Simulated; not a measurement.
# Si_Ga (0) in a 120-atom cell of Ga2O3 (C2/m)

One charge state (0) of a substitutional impurity in Ga2O3 (C2/m), run in a cell of 120 host atoms with 1 Ga taken out and 1 Si put in.

Calculated with an electronic-structure code; plane-wave PAW DFT, r2SCAN; relaxation and single points of a defect supercell.

**1. The structure**

The cell holds 120 atoms: 47 Ga, 72 O and 1 Si. Cell: a = 12.253 Å, b = 9.117 Å, c = 11.616 Å, α = 90.0°, β = 103.8°, γ = 90.0°. It derives from Ga2O3 (space group C2/m). Nearest the centre at fractional (0.591, 0.500, 0.397): Si48 at 0.00 Å, O78 at 1.83 Å, O90 at 1.84 Å, O50 at 1.84 Å, O56 at 1.87 Å, Ga88 at 3.04 Å, Ga8 at 3.04 Å, Ga42 at 3.28 Å.

Screening for the image-charge correction: ε∞ = (4.07, 4.18, 4.18), ε0 = principal values (10.78, 10.83, 13.86), computed on the host (DFPT, PBEsol, on the r2SCAN cell), and a cell off the functional's own equilibrium shifts the ionic part.

The cell's shortest repeat is 9.1 Å.

Spin is on, and the cell's moment is fixed at 1 μB.

**2. Geometry, r2SCAN**

Random displacements of about 0.05 Å break the site symmetry at the start, so that the relaxation can reach a distorted minimum if there is one. Forces are taken at one point at (¼, ¼, ¼). The electron count is odd, so at least one spin is unpaired; this run locks the moment at 1 μB.

The input, q0_M1.relax/input.yaml:

```yaml
crystal:
  lattice:
    - [12.25319083, 0.0, -0.00523009]
    - [0.0, 9.11688287, 0.0]
    - [-2.76692459, 0.0, 11.28190484]
  atoms:
    - { symbol: Ga, position: [0.34129147, 0.0, 0.34277278] }
    - { symbol: Ga, position: [0.84129147, 0.16666667, 0.34277278] }
[... 2 atom lines left out ...]
    - { symbol: Ga, position: [0.4094761, 0.16666667, 0.10259635] }
[... 2 atom lines left out ...]
    - { symbol: Ga, position: [0.5905239, 0.16666667, 0.39740365] }
[... 1 atom line left out ...]
    - { symbol: O, position: [0.503746, 0.0, 0.37190185] }
[... 2 atom lines left out ...]
    - { symbol: O, position: [0.32666853, 0.16666667, 0.21823812] }
[... 2 atom lines left out ...]
    - { symbol: O, position: [0.67333147, 0.16666667, 0.28176188] }
[... 2 atom lines left out ...]
    - { symbol: O, position: [0.33580996, 0.16666667, 0.44544077] }
[... 18 atom lines left out ...]
    - { symbol: O, position: [0.66419004, 0.16666667, 0.55455923] }
[... 2 atom lines left out ...]
    - { symbol: Ga, position: [0.34129147, 0.33333333, 0.34277278] }
    - { symbol: Ga, position: [0.84129147, 0.5, 0.34277278] }
[... 1 atom line left out ...]
    - { symbol: Ga, position: [0.65870853, 0.33333333, 0.15722722] }
    - { symbol: Ga, position: [0.4094761, 0.5, 0.10259635] }
[... 2 atom lines left out ...]
    - { symbol: Si, position: [0.5905239, 0.5, 0.39740365] }
[... 1 atom line left out ...]
    - { symbol: O, position: [0.503746, 0.33333333, 0.37190185] }
    - { symbol: O, position: [0.496254, 0.33333333, 0.12809815] }
[... 1 atom line left out ...]
    - { symbol: O, position: [0.32666853, 0.5, 0.21823812] }
    - { symbol: O, position: [0.82666853, 0.33333333, 0.21823812] }
[... 1 atom line left out ...]
    - { symbol: O, position: [0.67333147, 0.5, 0.28176188] }
[... 1 atom line left out ...]
    - { symbol: O, position: [0.66419004, 0.5, 0.05455923] }
    - { symbol: O, position: [0.33580996, 0.5, 0.44544077] }
    - { symbol: O, position: [0.83580996, 0.33333333, 0.44544077] }
[... 3 atom lines left out ...]
    - { symbol: Ga, position: [0.65870853, 0.33333333, 0.65722722] }
    - { symbol: Ga, position: [0.4094761, 0.5, 0.60259635] }
    - { symbol: Ga, position: [0.9094761, 0.33333333, 0.60259635] }
[... 4 atom lines left out ...]
    - { symbol: O, position: [0.496254, 0.33333333, 0.62809815] }
[... 2 atom lines left out ...]
    - { symbol: O, position: [0.82666853, 0.33333333, 0.71823812] }
[... 1 atom line left out ...]
    - { symbol: O, position: [0.67333147, 0.5, 0.78176188] }
[... 1 atom line left out ...]
    - { symbol: O, position: [0.66419004, 0.5, 0.55455923] }
[... 2 atom lines left out ...]
    - { symbol: Ga, position: [0.34129147, 0.66666667, 0.34277278] }
    - { symbol: Ga, position: [0.84129147, 0.83333333, 0.34277278] }
[... 1 atom line left out ...]
    - { symbol: Ga, position: [0.65870853, 0.66666667, 0.15722722] }
    - { symbol: Ga, position: [0.4094761, 0.83333333, 0.10259635] }
[... 2 atom lines left out ...]
    - { symbol: Ga, position: [0.5905239, 0.83333333, 0.39740365] }
[... 1 atom line left out ...]
    - { symbol: O, position: [0.503746, 0.66666667, 0.37190185] }
    - { symbol: O, position: [0.496254, 0.66666667, 0.12809815] }
[... 1 atom line left out ...]
    - { symbol: O, position: [0.32666853, 0.83333333, 0.21823812] }
    - { symbol: O, position: [0.82666853, 0.66666667, 0.21823812] }
[... 1 atom line left out ...]
    - { symbol: O, position: [0.67333147, 0.83333333, 0.28176188] }
[... 2 atom lines left out ...]
    - { symbol: O, position: [0.33580996, 0.83333333, 0.44544077] }
    - { symbol: O, position: [0.83580996, 0.66666667, 0.44544077] }
[... 3 atom lines left out ...]
    - { symbol: Ga, position: [0.65870853, 0.66666667, 0.65722722] }
[... 1 atom line left out ...]
    - { symbol: Ga, position: [0.9094761, 0.66666667, 0.60259635] }
[... 4 atom lines left out ...]
    - { symbol: O, position: [0.496254, 0.66666667, 0.62809815] }
[... 2 atom lines left out ...]
    - { symbol: O, position: [0.82666853, 0.66666667, 0.71823812] }
[... 3 atom lines left out ...]
    - { symbol: O, position: [0.66419004, 0.83333333, 0.55455923] }
[... 1 atom line left out ...]
    - { symbol: O, position: [0.83580996, 0.66666667, 0.94544077] }
  host:
    repeats: [1, 3, 2]
    atoms:
      - { symbol: Ga, position: [0.34129147, 0.0, 0.68554557] }
      - { symbol: Ga, position: [0.84129147, 0.5, 0.68554557] }
      # ... 18 more atoms of the perfect host
basis:
  ecutwfc: 500
  xc_grid: 2
hamiltonian:
  xc: r2scan
  pseudopotentials: { kind: paw, paw: { folder: soft_1 } }
kpoints:
  mp_grid: { grid: [1, 1, 1], shift: [0.25, 0.25, 0.25] }
magnetization:
  spin_polarized: true
  initial_magnetization: 1
  spin_locking: { lock_magnetization: hard }
scf:
  occupations: { method: fixed }
  max_iter: 80
output:
  forces: true
  charged_corrections:
    epsilon: [4.07, 4.18, 4.18]
    static_epsilon: [[11.02, 0.0, -0.83], [0.0, 10.83, 0.0], [-0.83, 0.0, 13.62]]
    defect_position: [0.590524, 0.5, 0.397404]
relax:
  f_tol: 0.02
  max_steps: 80
  random_displacement: { amplitude: 0.05, seed: 637 }
checkpoint:
  write: "../q0_M1.relax.run"
  compress: false
  write_wavefunctions: true
  write_every: 100000
```

The run is started by

```sh
$ dft run input.yaml --threads 32 --pin off --max-ram 56524MiB --backend cuda --events-out ev --progress --plain --runs-dir out --max-vram 78GiB
```

Output:

```text
Warning: This run holds its total moment fixed (magnetization.spin_locking.lock_magnetization: hard) and mixes its density by anderson or broyden (scf.mixing.algorithm, typed or taken by auto). Slabs  [...]
Engine: dft, aarch64-unknown-linux-gnu
[...]
Pseudopotential: Ga, paw, valence charge 13, recommended cutoff 500 eV (meta_gga), soft_1/Ga.paw
Pseudopotential: O, paw, valence charge 6, recommended cutoff 500 eV (meta_gga), soft_1/O.paw
Pseudopotential: Si, paw, valence charge 4, recommended cutoff 500 eV (meta_gga), soft_1/Si.paw
Functional definition: r2SCAN
[...]
Crystal: 120 atoms, lattice volume = 1260.180 Å³
Basis set: ecut = 500 eV, 32007 PW (Γ), exchange–correlation on 180×144×180 points (8 copies of the dense FFT grid, shifted against one another)
Bands: 644, of which v1, the nominal top of the filled ones, is band 524 counted from 1 (523 counted from 0)
[...]
k-points: 1
[...]
Functional: x = r2scan, c = r2scan; τ floored in thin density (d = 2e-4 eV/Å³)
SCF iter   1: F=—  HF=-219807.124931 eV  |F-HF|=—  |Δ(HF+E_count)|=         —  Δρ=6.64e-2 (↑6.46e-2 ↓6.64e-2)  dr2=1.13e2  dr2_τ=2.01e0  dr2_m=1.19e-2  M=1.000 μB ∫|m|=1.076 μB  β_m=1.20  ethr=3.10e-3 [...]
[...]
spin=Collinear: Resta preconditioning applied to the charge; magnetization (m = ρ↑ − ρ↓) channel mixes plain (no charge-response kernel on spin).
SCF iter   2: F=—  HF=-219789.901364 eV  |F-HF|=—  |Δ(HF+E_count)|=    1.72e1  Δρ=4.39e-2 (↑4.39e-2 ↓4.37e-2)  dr2=5.02e1  dr2_τ=1.70e-1  dr2_m=5.85e-4  M=1.000 μB ∫|m|=1.129 μB  β_m=1.20  ethr=3.10e- [...]
[...]
SCF 1 converged in 13 iterations: F = -219779.309848 eV  dr2 = 1.60e-6
[...]
SCF 2 converged in 7 iterations: F = -219781.986216 eV  dr2 = 7.22e-5
[...]
SCF 7 converged in 2 iterations: F = -219784.015063 eV  dr2 = 1.36e-9
[...]
```

Elapsed: 17 s, on 1 × NVIDIA GB200 with 32 threads of Arm Neoverse V2, shared host; peak memory 4 GiB.

Relaxation path:

```csv
step,energy less that of the first step (eV),largest force component (eV/Å)
1,0.0000,4.0229
2,-2.6764,3.1120
3,-4.5093,0.5282
4,-4.6708,0.2747
5,-4.7046,0.0627
6,-4.7052,0.0110
```

The atoms that moved most (Å, from the sites as typed, ahead of the random displacement, the mean shift of all atoms taken out):

```csv
atom,dx,dy,dz,length
O56,-0.117,0.001,0.195,0.228
O50,0.100,0.151,0.039,0.186
O90,0.100,-0.150,0.040,0.185
O78,-0.045,0.000,-0.167,0.173
O19,0.080,0.022,-0.012,0.083
O99,0.079,-0.020,-0.011,0.083
O58,-0.045,-0.001,0.041,0.060
O94,-0.045,-0.034,0.009,0.057
```

The largest force component ends at 0.0110 eV/Å, within the tolerance of 0.02 eV/Å. The energy fell by 4.71 eV, counted from the randomly displaced start.

Neighbours of Si48 at the end:

```csv
atom,distance (Å)
O78,1.646
O50,1.654
O90,1.654
O56,1.659
Ga8,3.020
Ga88,3.021
Ga42,3.273
O59,3.288
Ga104,3.296
Ga64,3.296
O100,3.305
O60,3.306
Ga41,3.346
Ga81,3.346
```

**3. Single point**

The relaxed structure is kept and the sampling changed to a 2×2×2 shifted mesh. This run also reports how far each state near the gap is spread, and the spin density at the nuclei.

The sampling is now a 2×2×2 shifted mesh.

The input, q0_M1.point/input.yaml:

```yaml
crystal:
  checkpoint: "../q0_M1.relax.run"
  host: checkpoint
basis:
  ecutwfc: 500
  xc_grid: 2
hamiltonian:
  xc: r2scan
  pseudopotentials: { kind: paw, paw: { folder: soft_1 } }
kpoints:
  mp_grid: { grid: [2, 2, 2], shift: [0.5, 0.5, 0.5] }
magnetization:
  spin_polarized: true
  initial_magnetization: 1
  spin_locking: { lock_magnetization: hard }
scf:
  occupations: { method: fermi_dirac, width: 0.01 }
  max_iter: 80
output:
  forces: true
  eigenvalues: true
  charged_corrections:
    epsilon: [4.07, 4.18, 4.18]
    static_epsilon: [[11.02, 0.0, -0.83], [0.0, 10.83, 0.0], [-0.83, 0.0, 13.62]]
    defect_position: [0.590524, 0.5, 0.397404]
  eigenstates: { localisation: true }
  populations: true
  efg: {}
  band_densities: [{ bands: [v1, v1] }, { bands: [c1, c1] }]
  write_density: true
  write_potential: true
  volumetric_format: npy
  elf: true
checkpoint:
  read: "../q0_M1.relax.run"
  write: "../q0_M1.point.run"
  compress: false
  write_wavefunctions: false
  write_every: 100000
```

Output:

```text
[...]
crystal.checkpoint: the structure is that of <dir>, a `relax` run, at its step 6: its result, under r2scan at a charge of 0 e; 120 atoms read, 0 with a starting moment; crystal.structure_sha256 for th [...]
[...]
Crystal: 120 atoms, lattice volume = 1260.180 Å³
Basis set: ecut = 500 eV, 32007 PW (Γ), exchange–correlation on 180×144×180 points (8 copies of the dense FFT grid, shifted against one another)
Bands: 644, of which v1, the nominal top of the filled ones, is band 524 counted from 1 (523 counted from 0)
[...]
k-points: 4 of 8 (time reversal used)
[...]
SCF 1 converged in 7 iterations: F = -219784.085698 eV  dr2 = 1.02e-8
[...]
SCF converged after 7 iterations
[...]
--- Löwdin populations: 120 sites ---
[...]
spilling = 0.002818 (of n_electrons = 1047.000000)
--- Band densities, each state counted as filled ---
[...]
```

Wall time 18 s (1 × NVIDIA GB200 with 32 threads); peak memory 5.2 GiB; 4.6 min of CPU time.

Under r2SCAN at a 2×2×2 shifted mesh the largest force component on this structure is 0.01 eV/Å.

From eigenstates.tsv, first k-point; energies on the run's zero. The participation number counts the atoms that a state is spread over, of 120; bands count from 0.

```csv
spin,band,energy (eV),occupation,participation,largest share on,share
down,517,7.477,1.00,16.9,O52,0.09
down,518,7.483,1.00,43.9,O9,0.05
down,519,7.513,1.00,11.7,O11,0.15
down,520,7.542,1.00,23.6,O72,0.07
down,521,7.553,1.00,29.0,O12,0.07
down,522,7.582,1.00,53.6,O39,0.04
down,523,11.524,0.00,117.4,Ga68,0.01
down,524,12.328,0.00,114.4,Ga68,0.02
down,525,12.501,0.00,114.1,Ga88,0.02
down,526,13.155,0.00,111.9,Ga68,0.02
down,527,13.479,0.00,100.6,Ga68,0.03
up,518,7.472,1.00,41.8,O9,0.05
up,519,7.503,1.00,11.6,O11,0.15
up,520,7.532,1.00,23.5,O72,0.07
up,521,7.543,1.00,29.1,O12,0.07
up,522,7.571,1.00,53.5,O39,0.04
up,523,11.489,1.00,117.4,Ga68,0.01
up,524,12.294,0.00,114.3,Ga68,0.02
up,525,12.469,0.00,113.9,Ga88,0.02
up,526,13.120,0.00,111.6,Ga68,0.02
up,527,13.443,0.00,100.2,Ga68,0.03
up,528,13.546,0.00,100.3,Ga46,0.02
```

The atoms' spheres hold 0.49 of the 1 μB, none over 0.01 μB.

Isotropic hyperfine couplings from the contact spin densities (Fermi contact term with core polarisation, no dipolar part), the largest:

```csv
atom,isotope,distance from the centre (Å),contact spin density (e/Å³),A (MHz)
Ga68,69Ga,5.81,1.26,200.6
Ga44,69Ga,3.48,1.21,192.2
Ga84,69Ga,3.48,1.20,191.9
Ga81,69Ga,3.34,1.20,190.7
Ga41,69Ga,3.34,1.20,190.6
Ga3,69Ga,6.17,1.17,186.3
Ga83,69Ga,6.16,1.17,186.3
Ga104,69Ga,3.31,1.16,184.4
Ga64,69Ga,3.31,1.16,184.3
Ga1,69Ga,5.43,1.15,183.1
```

From the caveats of place-levels on the r2SCAN run of this state at a 2×2×2 shifted mesh, each cut to its opening words:

- charge 0 (1 μB): a band-filling correction moves a carrier to the host's band edge, which changes its energy by -0.606 eV
- charge 0 (1 μB): its displacements don't fall off away from the defect: farther atoms stand 0.012 Å off the host's places
- charge 0 (1 μB): its moments are held at its close (magnetization.spin_locking), by a field of 0.066 eV a Bohr magneton, and its energy and levels are of the state that this [...]
- charge 0 (1 μB): flagged: stability check not made

**4. What came out**

- charge: 0
- total moment: 1.00 μB, locked in the input
- energy gained in the first finished relaxation of this state as set up: 4.71 eV, from the randomly displaced start
- largest displacement from the ideal sites: 0.23 Å
- neighbours of Si48: O 1.65, O 1.65, O 1.65, O 1.66, Ga 3.02, Ga 3.02 Å
- move of Si48 off its site: 0.02 Å
- states at the filling edge: highest filled above lowest empty

**Reading.** At charge 0 the cell relaxes by 4.71 eV from its start (a figure that depends in part on that start) in its first finished relaxation; after the last one (r2SCAN) atoms stand up to 0.23 Å from the ideal sites. place-levels (r2SCAN) holds charge 0 at 1 μB, and puts (+1/0) at 3.05 eV (with band filling) (no change of the lowest state) and (0/−1) at 3.04 eV (with band filling) (no change of the lowest state) above the valence top, with a gap of 3.04 eV. The energy fell by 4.705 eV from the randomly displaced start; against the sites as typed, O56 ends farthest off, by 0.23 Å, once the mean shift is taken out. Under r2SCAN at a 2×2×2 shifted mesh, the highest filled level lies above the lowest empty one, over k-points or spin channels, under a smearing of 0.01 eV. Under r2SCAN at a 2×2×2 shifted mesh, the place-levels run that reads this state adds a band-filling term of -0.61 eV, which it does where it finds carriers beyond a band edge of the host. Under r2SCAN the spin or a carrier reads as spread out; as far as it is, those hyperfine couplings shrink as the cell grows and aren't those of a centre alone. Limits: r2SCAN makes the gap too small and tends to spread out bound carriers.

[Logs are printed without paths, hosts, clocks, repeated set-up lines and the standing remarks that a program may print on its own settings, such as how far it seeks lower states.]

[Hosts, paths, dates, database ids (printed as entryN), source tags and the programs' standing remarks are cut or masked in the printed files.]

[A defect's name tells the site on which it was built; relaxed atoms can leave that site.]

[For some hosts the program warned that the k-mesh of the response run may be too coarse for force constants and the static dielectric constant; such warnings are not shown here.]
